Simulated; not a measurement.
## Where H_O puts its levels in the gap of Ga2O3 (R-3c)

Aim: at which Fermi levels does H_O in Ga2O3 (R-3c) change its charge? The model is a cell of 80 host atoms with 1 O taken out and 1 H put in.

Program: an electronic-structure code. Level of theory: place-levels on r2SCAN runs: charge-transition levels and formation energies with image-charge correction and potential alignment at the atomic sites; PAW set soft_1. Results are calculated unless marked as measured.

## 1. The structure

The cell holds 80 atoms: 32 Ga, 47 O and 1 H. Cell: a = 10.665 Å, b = 10.665 Å, c = 10.665 Å, α = 55.9°, β = 55.9°, γ = 55.9°. It derives from Ga2O3 (space group R-3c). Nearest the centre at fractional (0.625, 0.276, 0.474): H48 at 0.00 Å, Ga1 at 1.93 Å, Ga42 at 1.93 Å, Ga53 at 2.08 Å, Ga54 at 2.08 Å, O80 at 2.62 Å, O19 at 2.62 Å, O15 at 2.72 Å.

Structure file:

```xyz
80
Lattice="5.0010 2.8873 8.9658 -5.0010 2.8873 8.9658 0.0000 -5.7747 8.9658" Properties=species:S:1:pos:R:3 pbc="T T T"
Ga    0.0000    0.0000   11.5084
Ga    0.0000    0.0000    8.6647
Ga    0.0000    0.0000    1.9403
Ga    0.0000    0.0000    4.7840
O     0.7571    1.5760    5.6036
O     0.9863   -1.4437    5.6036
O    -1.7434   -0.1323    5.6036
O    -0.7571   -1.5760    7.8451
O     1.7434    0.1323    7.8451
O    -0.9863    1.4437    7.8451
Ga    0.0000   -2.8873   15.9913
Ga    0.0000   -2.8873   13.1476
Ga    0.0000   -2.8873    6.4232
Ga    0.0000   -2.8873    9.2670
O     0.7571   -1.3114   10.0866
O     0.9863   -4.3310   10.0866
O    -1.7434   -3.0197   10.0866
O    -0.7571   -4.4633   12.3280
O     1.7434   -2.7550   12.3280
O    -0.9863   -1.4437   12.3280
Ga   -2.5005    1.4437   15.9913
Ga   -2.5005    1.4437   13.1476
Ga   -2.5005    1.4437    6.4232
Ga   -2.5005    1.4437    9.2670
O    -1.7434    3.0197   10.0866
O    -1.5142    0.0000   10.0866
O    -4.2439    1.3114   10.0866
O    -3.2576   -0.1323   12.3280
O    -0.7571    1.5760   12.3280
O    -3.4868    2.8873   12.3280
Ga   -2.5005   -1.4437   20.4742
Ga   -2.5005   -1.4437   17.6305
Ga   -2.5005   -1.4437   10.9061
Ga   -2.5005   -1.4437   13.7499
O    -1.7434    0.1323   14.5695
O    -1.5142   -2.8873   14.5695
O    -4.2439   -1.5760   14.5695
O    -3.2576   -3.0197   16.8109
O    -0.7571   -1.3114   16.8109
O    -3.4868    0.0000   16.8109
Ga    2.5005    1.4437   15.9913
Ga    2.5005    1.4437   13.1476
Ga    2.5005    1.4437    6.4232
Ga    2.5005    1.4437    9.2670
O     3.2576    3.0197   10.0866
O     3.4868    0.0000   10.0866
O     0.7571    1.3114   10.0866
H     1.7434   -0.1323   12.3280
O     4.2439    1.5760   12.3280
O     1.5142    2.8873   12.3280
Ga    2.5005   -1.4437   20.4742
Ga    2.5005   -1.4437   17.6305
Ga    2.5005   -1.4437   10.9061
Ga    2.5005   -1.4437   13.7499
O     3.2576    0.1323   14.5695
O     3.4868   -2.8873   14.5695
O     0.7571   -1.5760   14.5695
O     1.7434   -3.0197   16.8109
O     4.2439   -1.3114   16.8109
O     1.5142    0.0000   16.8109
Ga    0.0000    2.8873   20.4742
Ga    0.0000    2.8873   17.6305
Ga    0.0000    2.8873   10.9061
Ga    0.0000    2.8873   13.7499
O     0.7571    4.4633   14.5695
O     0.9863    1.4437   14.5695
O    -1.7434    2.7550   14.5695
O    -0.7571    1.3114   16.8109
O     1.7434    3.0197   16.8109
O    -0.9863    4.3310   16.8109
Ga    0.0000    0.0000   24.9572
Ga    0.0000    0.0000   22.1134
Ga    0.0000    0.0000   15.3891
Ga    0.0000    0.0000   18.2328
O     0.7571    1.5760   19.0524
O     0.9863   -1.4437   19.0524
O    -1.7434   -0.1323   19.0524
O    -0.7571   -1.5760   21.2938
O     1.7434    0.1323   21.2938
O    -0.9863    1.4437   21.2938
```

Screening for the image-charge correction: ε∞ = (4.48, 4.48, 4.34), ε0 = (13.08, 13.08, 18.82), from a response run on this crystal (DFPT, PBEsol) at that run's own cell.

The cell's shortest repeat is 10.0 Å.

## 2. Charge states

A transition level is the Fermi level at which two charge states cost the same, so each charge needs its own total energy, at its own relaxed structure.

Random displacements of about 0.05 Å break the site symmetry at the start, so that the relaxation can reach a distorted minimum if there is one. Forces are taken at one point at (¼, ¼, ¼). The cell holds 1 electron more than the neutral one, with a uniform background that keeps it neutral on the whole.

The sampling was tested on the host first: at the k-points planned (1x1x1 shifted 0.25 0.25 0.25) its energy lies 0.008 eV an atom from the dense-mesh value, under the bound of 0.02 eV set for this test; that bounds the host's error, not the defect's.

One state's input; the others differ in charge, spin, start and seed, and in occupations where the table says so.

Input file qm1.relax/input.yaml:

```yaml
crystal:
  lattice:
    - [2.50051634, 1.4436738, 4.48291352]
    - [-2.50051634, 1.4436738, 4.48291352]
    - [0.0, -2.88734754, 4.48291354]
  atoms:
    - { symbol: Ga, position: [0.85572467, 0.85572467, 0.85572467] }
    - { symbol: Ga, position: [0.64427533, 0.64427533, 0.64427533] }
    - { symbol: Ga, position: [0.14427533, 0.14427533, 0.14427533] }
    - { symbol: Ga, position: [0.35572467, 0.35572467, 0.35572467] }
    - { symbol: O, position: [0.75, 0.4472156, 0.0527844] }
    - { symbol: O, position: [0.4472156, 0.0527844, 0.75] }
    - { symbol: O, position: [0.0527844, 0.75, 0.4472156] }
    - { symbol: O, position: [0.25, 0.5527844, 0.9472156] }
    - { symbol: O, position: [0.9472156, 0.25, 0.5527844] }
    - { symbol: O, position: [0.5527844, 0.9472156, 0.25] }
  supercell: [2, 2, 2]
  defects: [{ substitution: { at: 47, symbol: H } }]
total_charge: -1
basis:
  ecutwfc: 420
  xc_grid: 2
hamiltonian:
  xc: pbesol
  pseudopotentials: { kind: paw, paw: { folder: soft_1 }, xc_functional: pbe }
kpoints:
  mp_grid: { grid: [1, 1, 1], shift: [0.25, 0.25, 0.25] }
scf:
  occupations: { method: fixed }
  max_iter: 100
output:
  forces: true
  charged_corrections:
    epsilon: [4.48, 4.48, 4.34]
    static_epsilon: [13.08, 13.08, 18.82]
relax:
  f_tol: 0.02
  max_steps: 80
  random_displacement: { amplitude: 0.05, seed: 7352 }
checkpoint:
  write: "../qm1.relax.run"
  compress: false
  write_wavefunctions: true
  write_every: 100000
```

The run is started by

```
> dft run input.yaml --threads 4 --pin off --max-ram 15073MiB --backend cpu --events-out ev --progress --plain --runs-dir out
```

r2SCAN on the same structure is run to see how far the result rests on the functional, though not on the errors that semilocal functionals share.

The run of this state that the levels use, under r2SCAN:

Input file qm1.r2scan/input.yaml:

```yaml
crystal:
  checkpoint: "../qm1.relax.run"
  host: checkpoint
total_charge: -1
basis:
  ecutwfc: 500
  xc_grid: 2
hamiltonian:
  xc: r2scan
  pseudopotentials: { kind: paw, paw: { folder: soft_1 } }
kpoints:
  mp_grid: { grid: [1, 1, 1], shift: [0.25, 0.25, 0.25] }
scf:
  occupations: { method: fermi_dirac, width: 0.01 }
  max_iter: 100
output:
  forces: true
  eigenvalues: true
  charged_corrections:
    epsilon: [4.48, 4.48, 4.34]
    static_epsilon: [13.08, 13.08, 18.82]
    defect_position: [0.625, 0.276392, 0.473608]
  eigenstates: { localisation: true }
  populations: true
  band_densities: [{ bands: [v1, v1] }, { bands: [c1, c1] }]
  write_density: true
  write_potential: true
  volumetric_format: npy
checkpoint:
  write: "../qm1.r2scan.run"
  compress: false
  write_wavefunctions: false
  write_every: 100000
```

Relaxations under PBEsol at one point at (¼, ¼, ¼); times on 4 threads of Arm Neoverse V1, shared host:

| charge | moment (μB) | occupations | outcome | steps | largest displacement against the far atoms (Å) | time |
| --- | --- | --- | --- | --- | --- | --- |
| −1 | 0 | fixed | converged | 6 | 0.31 | 2.2 min |
| 0 | 1 | fixed | converged | 6 | 0.29 | 4.1 min |
| +1 | 0 | fixed | converged | 5 | 0.26 | 1.9 min |
| +2 | 1 | fixed | converged | 7 | 0.30 | 7.2 min |

Single points under r2SCAN at one point at (¼, ¼, ¼); times on 4 threads of Arm Neoverse V1, shared host:

| charge | moment (μB) | occupations | outcome | time |
| --- | --- | --- | --- | --- |
| −1 | 0 | fermi-dirac | converged | 76 s |
| 0 | 1 | fermi-dirac | converged | 3.2 min |
| +1 | 0 | fermi-dirac | converged | 72 s |
| +2 | 1 | fermi-dirac | converged | 3.1 min |

Distances (Å) from H48 to the nearest atoms after relaxation with PBEsol:

| charge | moment (μB) | 1. | 2. | 3. | 4. | 5. | 6. |
| --- | --- | --- | --- | --- | --- | --- | --- |
| −1 | 0 | Ga 1.83 | Ga 1.83 | Ga 2.45 | Ga 2.45 | O 2.67 | O 2.67 |
| 0 | 1 | Ga 1.85 | Ga 1.85 | Ga 2.43 | Ga 2.43 | O 2.68 | O 2.68 |
| +1 | 0 | Ga 1.87 | Ga 1.87 | Ga 2.40 | Ga 2.40 | O 2.69 | O 2.70 |
| +2 | 1 | Ga 1.89 | Ga 1.89 | Ga 2.45 | Ga 2.45 | O 2.67 | O 2.67 |

## 3. Levels against the band edges, r2SCAN

A charged cell interacts with its images and the background, and its potential has another zero than the host's. place-levels removes the first by a point-charge model, screened by the static dielectric constant since the ions have relaxed around the charge, and the second by comparing potentials at atoms far from the defect.

The host is a run of the defect-free crystal in the same cutoffs, grids and k-points, so that basis and sampling errors cancel in part in the differences. The host is run in a cell of 10 atoms on a matching mesh. Its band edges are searched through the zone by a band path, so the gap is smaller than, or equal to, that on the mesh. Chemical potentials are energies per atom of O (O2 molecule) and H (H2 molecule), run with the same functional and cutoff.

Input file levels.r2scan.yaml:

```yaml
host:
  run: host.r2scan.run
states: [qm1.r2scan.run, q0_M1.r2scan.run, qp1.r2scan.run, qp2_M1.r2scan.run]
geometry_from:
  qm1.r2scan.run: qm1.relax.run
  q0_M1.r2scan.run: q0_M1.relax.run
  qp1.r2scan.run: qp1.relax.run
  qp2_M1.r2scan.run: qp2_M1.relax.run
  host.r2scan.run: host.relax.run
chemical_potentials:
  O:
    energy: -565.989614
    dataset: <sha256 of the dataset>
  H:
    energy: -15.945394
    dataset: "<sha256 of the dataset>"
```

The run is started by

```
> dft place-levels levels.r2scan.yaml -- --threads 4 --pin off --max-ram 15073MiB
```

Numbers of over 12 decimals in the logs are rounded to 6 here.

Output:

```text
[... repeated set-up lines and file paths are left out, and long positions are rounded to six places ...]
(+2/+1) 0.018 eV beneath the valence edge (-0.398 eV without the band-filling correction), in the valence band
(+1/0) 3.492 eV above the valence edge (+3.828 eV without the band-filling correction), in the conduction band; not on the lower envelope
(0/-1) 3.479 eV above the valence edge (+4.024 eV without the band-filling correction), in the conduction band; not on the lower envelope
(+1/-1) 3.485 eV above the valence edge (+3.926 eV without the band-filling correction), in the conduction band: charges between them are lowest nowhere
formation energy of charge +2: +1.584 eV with the Fermi level at the valence edge
formation energy of charge +1: +1.565 eV with the Fermi level at the valence edge
formation energy of charge 0: +5.058 eV with the Fermi level at the valence edge
formation energy of charge -1: +8.536 eV with the Fermi level at the valence edge
  edges by r2scan, gap 3.472 eV; the host is sampled to repeats of 10.00 Å
  the defect's cells are sampled to repeats of 10.00 Å, like sampling
  charge +2: -148086.2812 eV with its correction of +0.265 eV, at epsilon [13.08, 13.08, 18.82], aligned at sites: -0.1738 eV, mean over 29 atomic sites at or beyond 5.00 Å from the host's site at [0.6250, 0.2765, 0.4735] by the defect at [0.6250, 0.2764, [...]
  states[3] (qp2_M1.r2scan.run): levels filled in part (TS 0.002 eV): its energy is of no whole electron's
  charge +1: -148078.0148 eV with its correction of +0.059 eV, at epsilon [13.08, 13.08, 18.82], aligned at sites: -0.0940 eV, mean over 29 atomic sites at or beyond 5.00 Å from the host's site at [0.6250, 0.2765, 0.4735] by the defect at [0.6250, 0.2764, [...]
  charge 0: +0.000 eV for its dipole among its images, +0.000 omitted
  charge -1: -148052.8342 eV with its correction of +0.123 eV, at epsilon [13.08, 13.08, 18.82], aligned at sites: +0.0296 eV, mean over 29 atomic sites at or beyond 5.00 Å from the host's site at [0.6250, 0.2765, 0.4735] by the defect at [0.6250, 0.2764, [...]
  of states[3] (qp2_M1.r2scan.run): how wide its charge is, is not read beside other atoms or cores, and a band state would take no correction. [...]
  of states[2] (qp1.r2scan.run): how wide its charge is, is not read beside other atoms or cores, and a band state would take no correction. [...]
  of states[1] (q0_M1.r2scan.run): a band-filling correction moves a carrier to the host's band edge, which changes its energy by -0.336 eV; its displacements don't fall off away from the defect: farther atoms stand 0.013 Å off the host's places. [...]
  of states[0] (qm1.r2scan.run): how wide its charge is, is not read beside other atoms or cores, and a band state would take no correction. [...]
```

Wall time 0.29 s (4 threads of Arm Neoverse V1, shared host).

Levels between the charges placed, in eV above the valence top:

|  | gap (eV) | (+2/+1) | (+1/0) | (0/−1) |
| --- | --- | --- | --- | --- |
| r2SCAN | 3.47 | -0.02 | 3.49 | 3.48 |

Corrections by state:

| charge | moment (μB) | image terms and alignment (eV) | band filling (eV) | ε used | over the lowest of its charge, as the program ranks them, band filling apart (eV) |
| --- | --- | --- | --- | --- | --- |
| +2 | 1.0 | 0.265 | -0.380 | principal values (13.08, 13.08, 18.82) | 0.000 |
| +1 | 0.0 | 0.059 | - | principal values (13.08, 13.08, 18.82) | 0.000 |
| 0 | 1.0 | 0.000 | -0.336 | - | 0.000 |
| −1 | 0.0 | 0.123 | -0.880 | principal values (13.08, 13.08, 18.82) | 0.000 |

From the program's caveats on the states, each cut to its opening words:

- charge +2 (1 μB), +1, −1: how wide its charge is, is not read beside other atoms or cores, and a band state would take no correction
- charge +2 (1 μB): a band-filling correction moves a carrier to the host's band edge, which changes its energy by -0.380 eV
- charge +2 (1 μB), −1: its displacements don't fall off away from the defect: farther atoms stand 0.014 Å off the host's places
- charge +2 (1 μB), 0 (1 μB): flagged: stability check not made
- charge +1: its displacements don't fall off away from the defect: farther atoms stand 0.012 Å off the host's places
- charge 0 (1 μB): a band-filling correction moves a carrier to the host's band edge, which changes its energy by -0.336 eV
- charge 0 (1 μB): its displacements don't fall off away from the defect: farther atoms stand 0.013 Å off the host's places
- charge −1: a band-filling correction moves a carrier to the host's band edge, which changes its energy by -0.880 eV

Formation energies (eV), elemental references (Δμ(O) = 0.00 eV, Δμ(H) = 0.00 eV):

| charge | Fermi level at the valence top | at the conduction bottom |
| --- | --- | --- |
| +2 | 1.58 | 8.53 |
| +1 | 1.57 | 5.04 |
| 0 | 5.06 | 5.06 |
| −1 | 8.54 | 5.06 |

## 4. Outcome

* gap of the host: 3.47 eV (r2SCAN)
* level (plus 2/plus 1): 0.02 eV below the valence top (-0.40 eV above the valence top without the band-filling term)
* level (plus 1/0): 3.49 eV above the valence top, past the conduction bottom, not a change between lowest states (3.83 eV above the valence top without the band-filling term)
* level (0/minus 1): 3.48 eV above the valence top, past the conduction bottom, not a change between lowest states (4.02 eV above the valence top without the band-filling term)
* lowest of the charges placed, just above the valence top (0.02 eV): +1
* lowest of the charges placed, just below the conduction bottom (0.02 eV): +1
* lowest formation energy at mid-gap of the charges run, elemental references: 3.30 eV

Of the charges placed (−1, 0, +1 and +2), +1 is the lowest from 0.02 eV above the valence top to 0.02 eV below the conduction bottom, a gap of 3.47 eV. States placed: +2 at 1 μB; +1 at 0 μB; 0 at 1 μB; −1 at 0 μB. Other spin states or structures, where not listed, weren't placed. The program finds carriers beyond a band edge of the host and adds a band-filling term at charge −1 (-0.88 eV), 0 (-0.34 eV) and +2 (-0.38 eV); steps to such a charge show no bound level, and a defect level inside a band would be read the same way. H is taken at its element; compounds, which aren't counted here, bound the chemical potentials and would shift these formation energies. Levels were also placed, and are left out here, under PBEsol at 2x2x2 shifted 0.5 0.5 0.5, since its corrections are too large to trust. Limits: one k-point off the zone centre stands for the whole zone; r2SCAN makes the gap too small and tends to spread out bound carriers; where a gas molecule sets a chemical potential or the host's formation energy, its binding is uncorrected; the structures are those of PBEsol.

[Logs are printed without paths, hosts, clocks, repeated set-up lines and the standing remarks that a program may print on its own settings, such as how far it seeks lower states.]

[Hosts, paths, dates, database ids (printed as entryN), source tags and the programs' standing remarks are cut or masked in the printed files.]

[Where a table of states has a column of steps, it counts the stored structures, which are thinned; the runs took as many ionic steps or more.]

[A defect's name tells the site on which it was built; relaxed atoms can leave that site.]

[For some hosts the program warned that the k-mesh of the response run may be too coarse for force constants and the static dielectric constant; such warnings are not shown here.]
